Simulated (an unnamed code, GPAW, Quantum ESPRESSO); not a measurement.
# The valence band of ZrO2 as photoemission sees it, part 4 of 8

What would valence photoemission of ZrO2 look like, and what sets its shape?

What experiments report for this system:
- Band energy, valence band maximum below the Fermi level, linear extrapolation of XPS valence band edge: 1.53 eV (XPS valence band; pure t-ZrO2 powder with surface defects; linear extrapolation of XPS edge; defective, non-stoichiometric surface; Fermi level position depends on defects and charge compensation). “Insights Into the Sunlight-Driven Water Oxidation by Ce and Er-Doped ZrO2”, 2018, pmc:6113700.

unnamed code, Quantum ESPRESSO 7.5 and GPAW 26.7.0; DFT, PBE, plane-wave PAW, default files, scalar-relativistic (the session's first sound run).

So far, gap on the path (eV): step 2 (self-consistent run, DOS and bands, PBE) 4.01; step 3 (with spin–orbit coupling, PBE spin-orbit) 4.01; step 4 (with PBEsol) 3.95.

**7. Quantum ESPRESSO: denser mesh**

Level of this step: DFT, PBE, plane waves, ultrasoft GBRV pseudopotentials, scalar-relativistic (Quantum ESPRESSO).

The levels for the density of states are solved on the fixed potential, without another SCF cycle.

File nscf.in:

```
&control
  calculation = 'nscf'
  prefix = 'pes'
  outdir = './tmp'
  pseudo_dir = './pp'
  verbosity = 'high'
/
&system
  ibrav = 0
  nat = 6
  ntyp = 2
  ecutwfc = 40.0
  ecutrho = 200.0
  occupations = 'smearing'
  nbnd = 40
  smearing = 'fd'
  degauss = 0.00147
/
&electrons
  conv_thr = 3.6e-08
  mixing_beta = 0.5
  electron_maxstep = 120
  diago_full_acc = .true.
/
ATOMIC_SPECIES
Zr 91.2240 zr_pbe_v1.uspp.F.UPF
O 15.9990 o_pbe_v1.2.uspp.F.UPF
CELL_PARAMETERS angstrom
 3.596100000 0.000000000 0.000000000
 0.000000000 3.596100000 0.000000000
 0.000000000 0.000000000 5.177000000
ATOMIC_POSITIONS crystal
Zr 0.500000000 0.500000000 0.500000000
Zr 0.000000000 0.000000000 0.000000000
O 0.500000000 0.000000000 0.797000000
O 0.500000000 0.000000000 0.297000000
O 0.000000000 0.500000000 0.703000000
O 0.000000000 0.500000000 0.203000000
K_POINTS automatic
10 10 8 0 0 0
```

The run is started by

```console
$ OMP_NUM_THREADS=1 mpirun -n 4 pw.x -nk 4 -in nscf.in > nscf.out
```

Output:

```text
[banner, memory and clock lines left out]
Program PWSCF v.7.5 starts

          URL

     Atomic positions and unit cell read from directory:
     ./tmp/pes.save/

     Message from routine setup:
     using ibrav=0 with symmetry is DISCOURAGED, use correct ibrav instead

     G-vector sticks info

     bravais-lattice index     =            0
     lattice parameter (alat)  =       6.7956  a.u.
     unit-cell volume          =     451.7917 (a.u.)^3
     number of atoms/cell      =            6
     number of atomic types    =            2
     number of electrons       =        48.00
     number of Kohn-Sham states=           40
     kinetic-energy cutoff     =      40.0000  Ry
     charge density cutoff     =     200.0000  Ry
     Exchange-correlation= SLA  PW   PBE  PBE
                           (   1   4   3   4   0   0   0)

     celldm(1)=   6.795644  celldm(2)=   0.000000  celldm(3)=   0.000000
     celldm(4)=   0.000000  celldm(5)=   0.000000  celldm(6)=   0.000000

     crystal axes: (cart. coord. in units of alat)
               a(1) = (   1.000000   0.000000   0.000000 )
               a(2) = (   0.000000   1.000000   0.000000 )
               a(3) = (   0.000000   0.000000   1.439615 )

     reciprocal axes: (cart. coord. in units 2 pi/alat)
               b(1) = (  1.000000  0.000000  0.000000 )
               b(2) = (  0.000000  1.000000  0.000000 )
               b(3) = (  0.000000  0.000000  0.694630 )

     PseudoPot. # 1 for Zr read from file:
     ./pp/zr_pbe_v1.uspp.F.UPF
     Pseudo is Ultrasoft + core correction, Zval = 12.0
     Generated by new atomic code, or converted to UPF format
     Using radial grid of  887 points,  6 beta functions with:
                l(1) =   0
                l(2) =   0
                l(3) =   1
                l(4) =   1
                l(5) =   2
                l(6) =   2
     Q(r) pseudized with  6 coefficients,  rinner =    1.200   1.200   1.200
                                                       1.200   1.200

     PseudoPot. # 2 for O  read from file:
     ./pp/o_pbe_v1.2.uspp.F.UPF
     Pseudo is Ultrasoft + core correction, Zval =  6.0
     Generated by new atomic code, or converted to UPF format
     Using radial grid of  737 points,  5 beta functions with:
                l(1) =   0
                l(2) =   0
                l(3) =   1
                l(4) =   1
                l(5) =   2
     Q(r) pseudized with  8 coefficients,  rinner =    0.900   0.900   0.900
                                                       0.900   0.900

     atomic species   valence    mass     pseudopotential
     Zr               12.00    91.22400     Zr( 1.00)
     O                 6.00    15.99900     O ( 1.00)

     16 Sym. Ops., with inversion, found ( 8 have fractional translation)

                                    s                        frac. trans.

      isym =  1     identity

 cryst.   s( 1) = (     1          0          0      )
                  (     0          1          0      )
                  (     0          0          1      )

 cart.    s( 1) = (  1.0000000  0.0000000  0.0000000 )
                  (  0.0000000  1.0000000  0.0000000 )
                  (  0.0000000  0.0000000  1.0000000 )

      isym =  2     180 deg rotation - cart. axis [0,0,1]

 cryst.   s( 2) = (    -1          0          0      )
                  (     0         -1          0      )
                  (     0          0          1      )

 cart.    s( 2) = ( -1.0000000  0.0000000  0.0000000 )
                  (  0.0000000 -1.0000000  0.0000000 )
                  (  0.0000000  0.0000000  1.0000000 )

      isym =  3     180 deg rotation - cart. axis [0,1,0]

 cryst.   s( 3) = (    -1          0          0      )    f =(  0.5000000 )
                  (     0          1          0      )       (  0.5000000 )
                  (     0          0         -1      )       (  0.5000000 )

 cart.    s( 3) = ( -1.0000000  0.0000000  0.0000000 )    f =(  0.5000000 )
                  (  0.0000000  1.0000000  0.0000000 )       (  0.5000000 )
                  (  0.0000000  0.0000000 -1.0000000 )       (  0.7198076 )

      isym =  4     180 deg rotation - cart. axis [1,0,0]

 cryst.   s( 4) = (     1          0          0      )    f =(  0.5000000 )
                  (     0         -1          0      )       (  0.5000000 )
                  (     0          0         -1      )       (  0.5000000 )

 cart.    s( 4) = (  1.0000000  0.0000000  0.0000000 )    f =(  0.5000000 )
                  (  0.0000000 -1.0000000  0.0000000 )       (  0.5000000 )
                  (  0.0000000  0.0000000 -1.0000000 )       (  0.7198076 )

      isym =  5     180 deg rotation - cart. axis [1,1,0]

 cryst.   s( 5) = (     0          1          0      )
                  (     1          0          0      )
                  (     0          0         -1      )

 cart.    s( 5) = (  0.0000000  1.0000000  0.0000000 )
                  (  1.0000000  0.0000000  0.0000000 )
                  (  0.0000000  0.0000000 -1.0000000 )

      isym =  6     180 deg rotation - cart. axis [1,-1,0]

 cryst.   s( 6) = (     0         -1          0      )
                  (    -1          0          0      )
                  (     0          0         -1      )

 cart.    s( 6) = (  0.0000000 -1.0000000  0.0000000 )
                  ( -1.0000000  0.0000000  0.0000000 )
                  (  0.0000000  0.0000000 -1.0000000 )

      isym =  7      90 deg rotation - cart. axis [0,0,-1]

 cryst.   s( 7) = (     0         -1          0      )    f =(  0.5000000 )
                  (     1          0          0      )       (  0.5000000 )
                  (     0          0          1      )       (  0.5000000 )

 cart.    s( 7) = (  0.0000000  1.0000000  0.0000000 )    f =(  0.5000000 )
                  ( -1.0000000  0.0000000  0.0000000 )       (  0.5000000 )
                  (  0.0000000  0.0000000  1.0000000 )       (  0.7198076 )

      isym =  8      90 deg rotation - cart. axis [0,0,1]

 cryst.   s( 8) = (     0          1          0      )    f =(  0.5000000 )
                  (    -1          0          0      )       (  0.5000000 )
                  (     0          0          1      )       (  0.5000000 )

 cart.    s( 8) = (  0.0000000 -1.0000000  0.0000000 )    f =(  0.5000000 )
                  (  1.0000000  0.0000000  0.0000000 )       (  0.5000000 )
                  (  0.0000000  0.0000000  1.0000000 )       (  0.7198076 )

      isym =  9     inversion

 cryst.   s( 9) = (    -1          0          0      )    f =(  0.5000000 )
[...]
cart.    s( 9) = ( -1.0000000  0.0000000  0.0000000 )    f =(  0.5000000 )
[...]
k = 0.0000 0.0000 0.0868 (  1915 PWs)   bands (ev):

   -36.0196 -35.9679 -14.5678 -14.0365 -14.0365 -13.9473 -13.8920 -13.8920
    -6.0828  -4.8746  -4.3106  -3.9540   6.5375   6.8841   6.9238   6.9238
     8.7558   8.7558  10.3037  10.3037  10.6127  11.0636  11.3105  11.3105
    15.4762  16.0200  16.5634  16.6313  18.2587  18.6190  19.4514  19.4514
    21.0265  21.0265  21.3942  23.7261  26.1768  26.7332  26.9331  26.9331

     occupation numbers
     1.0000   1.0000   1.0000   1.0000   1.0000   1.0000   1.0000   1.0000
[...]
k = 0.0000 0.0000 0.1737 (  1928 PWs)   bands (ev):

[...]
occupation numbers
[...]
k = 0.0000 0.0000 0.2605 (  1948 PWs)   bands (ev):

[...]
occupation numbers
[...]
k = 0.0000 0.0000-0.3473 (  1948 PWs)   bands (ev):

[...]
occupation numbers
[...]
k = 0.0000 0.1000 0.0000 (  1917 PWs)   bands (ev):

[...]
occupation numbers
[...]
k = 0.0000 0.1000 0.0868 (  1921 PWs)   bands (ev):

[...]
occupation numbers
[...]
k = 0.0000 0.1000 0.1737 (  1933 PWs)   bands (ev):

[...]
occupation numbers
[...]
k = 0.0000 0.1000 0.2605 (  1941 PWs)   bands (ev):

[...]
occupation numbers
[...]
k = 0.0000 0.1000-0.3473 (  1938 PWs)   bands (ev):

[...]
occupation numbers
[...]
k = 0.0000 0.2000 0.0000 (  1910 PWs)   bands (ev):

[...]
occupation numbers
[...]
k = 0.0000 0.2000 0.0868 (  1921 PWs)   bands (ev):

[...]
occupation numbers
[...]
k = 0.0000 0.2000 0.1737 (  1925 PWs)   bands (ev):

[...]
occupation numbers
[...]
k = 0.0000 0.2000 0.2605 (  1934 PWs)   bands (ev):

[...]
occupation numbers
[...]
k = 0.0000 0.2000-0.3473 (  1936 PWs)   bands (ev):

[...]
occupation numbers
[...]
k = 0.0000 0.3000 0.0000 (  1926 PWs)   bands (ev):

[...]
occupation numbers
[...]
k = 0.0000 0.3000 0.0868 (  1922 PWs)   bands (ev):

[...]
k = 0.0000 0.3000 0.1737 (  1925 PWs)   bands (ev):

[...]
k = 0.0000 0.3000 0.2605 (  1924 PWs)   bands (ev):

[...]
k = 0.0000 0.3000-0.3473 (  1934 PWs)   bands (ev):

[...]
k = 0.0000 0.4000-0.3473 (  1928 PWs)   bands (ev):

[...]
k = 0.0000-0.5000 0.0000 (  1942 PWs)   bands (ev):

[...]
k = 0.0000-0.5000 0.0868 (  1924 PWs)   bands (ev):

[...]
k = 0.0000-0.5000 0.1737 (  1922 PWs)   bands (ev):

[...]
k = 0.0000-0.5000 0.2605 (  1942 PWs)   bands (ev):

[...]
k = 0.0000-0.5000-0.3473 (  1932 PWs)   bands (ev):

[...]
k = 0.1000 0.1000-0.3473 (  1930 PWs)   bands (ev):

[...]
k = 0.1000 0.2000-0.3473 (  1926 PWs)   bands (ev):

[...]
k = 0.1000 0.3000-0.3473 (  1932 PWs)   bands (ev):

[...]
k = 0.1000 0.4000-0.3473 (  1930 PWs)   bands (ev):

[...]
k = 0.1000-0.5000 0.0000 (  1936 PWs)   bands (ev):

[...]
k = 0.1000-0.5000 0.0868 (  1924 PWs)   bands (ev):

[...]
k = 0.1000-0.5000 0.1737 (  1924 PWs)   bands (ev):

[...]
k = 0.1000-0.5000 0.2605 (  1934 PWs)   bands (ev):

[...]
k = 0.1000-0.5000-0.3473 (  1928 PWs)   bands (ev):

[...]
k = 0.2000 0.2000-0.3473 (  1930 PWs)   bands (ev):

[...]
k = 0.2000 0.3000-0.3473 (  1928 PWs)   bands (ev):

[...]
k = 0.2000 0.4000-0.3473 (  1932 PWs)   bands (ev):

[...]
k = 0.2000-0.5000 0.0000 (  1932 PWs)   bands (ev):

[...]
k = 0.2000-0.5000 0.0868 (  1928 PWs)   bands (ev):

[...]
k = 0.2000-0.5000 0.1737 (  1934 PWs)   bands (ev):

[...]
k = 0.2000-0.5000 0.2605 (  1932 PWs)   bands (ev):

[...]
k = 0.2000-0.5000-0.3473 (  1928 PWs)   bands (ev):

[...]
k = 0.3000 0.3000-0.3473 (  1938 PWs)   bands (ev):

[...]
k = 0.3000 0.4000 0.0000 (  1935 PWs)   bands (ev):

[...]
k = 0.3000 0.4000 0.0868 (  1933 PWs)   bands (ev):

[...]
k = 0.3000 0.4000 0.1737 (  1939 PWs)   bands (ev):

[...]
k = 0.3000 0.4000 0.2605 (  1937 PWs)   bands (ev):

[...]
k = 0.3000 0.4000-0.3473 (  1934 PWs)   bands (ev):

[...]
k = 0.3000-0.5000 0.0000 (  1948 PWs)   bands (ev):

[...]
k = 0.3000-0.5000 0.0868 (  1928 PWs)   bands (ev):

[...]
k = 0.3000-0.5000 0.1737 (  1946 PWs)   bands (ev):

[...]
k = 0.3000-0.5000 0.2605 (  1934 PWs)   bands (ev):

[...]
k = 0.3000-0.5000-0.3473 (  1932 PWs)   bands (ev):

[...]
k = 0.4000 0.4000 0.0000 (  1946 PWs)   bands (ev):

[...]
k = 0.4000 0.4000 0.0868 (  1941 PWs)   bands (ev):

[...]
k = 0.4000 0.4000 0.1737 (  1937 PWs)   bands (ev):

[...]
k = 0.4000 0.4000 0.2605 (  1929 PWs)   bands (ev):

[...]
k = 0.4000 0.4000-0.3473 (  1940 PWs)   bands (ev):

[...]
k = 0.4000-0.5000 0.0000 (  1944 PWs)   bands (ev):

[...]
occupation numbers
[...]
k = 0.4000-0.5000 0.0868 (  1942 PWs)   bands (ev):

[...]
occupation numbers
[...]
k = 0.4000-0.5000 0.1737 (  1942 PWs)   bands (ev):

[...]
occupation numbers
[...]
k = 0.4000-0.5000 0.2605 (  1930 PWs)   bands (ev):

[...]
occupation numbers
[...]
k = 0.4000-0.5000-0.3473 (  1936 PWs)   bands (ev):

[...]
occupation numbers
[...]
k =-0.5000-0.5000 0.0000 (  1932 PWs)   bands (ev):

[...]
occupation numbers
[...]
k =-0.5000-0.5000 0.0868 (  1948 PWs)   bands (ev):

[...]
occupation numbers
[...]
k =-0.5000-0.5000 0.1737 (  1940 PWs)   bands (ev):

[...]
occupation numbers
[...]
1.0000   1.0000   1.0000   1.0000   1.0000   1.0000   1.0000   1.0000
     0.0000   0.0000   0.0000   0.0000   0.0000   0.0000   0.0000   0.0000
     0.0000   0.0000   0.0000   0.0000   0.0000   0.0000   0.0000   0.0000

          k =-0.5000-0.5000 0.2605 (  1944 PWs)   bands (ev):

   -35.9599 -35.9599 -14.4899 -14.4899 -14.3001 -14.3001 -14.0622 -14.0622
    -4.5056  -4.5056  -4.2455  -4.2455   6.8295   6.8295   7.8519   7.8519
     9.2670   9.2670   9.9438   9.9438  10.0495  10.0495  11.3554  11.3554
    16.5839  16.5839  16.9642  16.9642  17.8626  17.8626  18.1035  18.1035
    19.6116  19.6116  24.5655  24.5655  26.9323  26.9323  27.6003  27.6003
```

This step gave:

```yaml
fermi_energy: 14.00 eV
```

[end of part 4 of 8]

[Logs are printed without paths, hosts, clocks, repeated set-up lines and the standing remarks that a program may print on its own settings, such as how far it seeks lower states.]

[Hosts, paths, dates, database ids (printed as entryN), source tags and the programs' standing remarks are cut or masked in the printed files.]

[Maps of the electrostatic potential energy from the unnamed code leave out the sawtooth potential of an applied field or a dipole correction, so their vacuum need not be flat; work functions include it.]

[Peak lists hold at most the 14 tallest peaks of each spectrum; further lines can be left out.]
